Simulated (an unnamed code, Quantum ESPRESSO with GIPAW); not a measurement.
# C_Q, η_Q and the second-order shift of 39K in KAlH4

A plane-wave PAW calculation (PBEsol, the unnamed code) gives this electric field gradient, in 10²¹ V/m² and Cartesian axes, at one K site of KAlH4 (atom 1; KH10; site symmetry m):

```
     -0.4194        0.0000        0.0475
      0.0000        0.4644        0.0000
      0.0475        0.0000       -0.0450
```

39K has spin 3/2, Q = 0.0603 barn and |γ|/2π = 1.9893 MHz/T. The cell is the Pnma form of a database entry, atoms relaxed, static and at 0 K. 

**Task.** Find C_Q, η_Q and ν_Q, and the shift and width of the central transition under fast MAS at 14.1 T and 20 T.

1. The tensor is symmetric and traceless. Its eigenvalues, ordered by size, are V_xx = -0.0391, V_yy = -0.4253 and V_zz = 0.4644.

2. η_Q = (V_xx − V_yy)/V_zz = 0.832.

3. C_Q = eQV_zz/h. One unit of 10²¹ V/m² with one barn gives 24.18 MHz, so C_Q = 24.18 × 0.0603 × 0.4644 = 0.677 MHz. A spectrum shows its size, not its sign.

4. ν_Q = 3C_Q/[2I(2I−1)] = 0.339 MHz in size, and P_Q = |C_Q|√(1 + η²/3) = 0.751 MHz.

5. The resonances lie at ν0 = 28.05 and 39.79 MHz, so ν_Q/ν0 is 0.012 at most and second order holds. The centre of gravity moves by δ_Q = −(3/40)(P_Q/ν0)² F × 10⁶ ppm, with F = [I(I+1) − 3/4]/[I²(2I−1)²] = 0.3333: -17.9 ppm at 14.1 T and -8.91 ppm at 20 T.

6. Summing the second-order term over orientations gives a full width of 40.5 ppm (1.1 kHz) and 20.1 ppm (0.80 kHz). In ppm both fall as 1/B²: (14.1/20)² = 0.497. The spinning rate must pass the static width for this shape to show cleanly.

Cost of the run (unnamed code, SCF and fields at the nuclei, PBEsol, KAlH4, 24 atoms, k-mesh 3×4×3, cutoff 420 eV): 1.6 s of wall time on 8 threads of Arm Neoverse V2, shared host.

[Banner, clock, file and message-heading lines were taken out of the pw.x and gipaw.x logs.]

[Logs are printed without paths, hosts, clocks, repeated set-up lines and the standing remarks that a program may print on its own settings, such as how far it seeks lower states.]

[Hosts, paths, dates, database ids (printed as entryN), source tags and the programs' standing remarks are cut or masked in the printed files.]

[This study's Quantum ESPRESSO runs used a patched development version (8.0dev).]
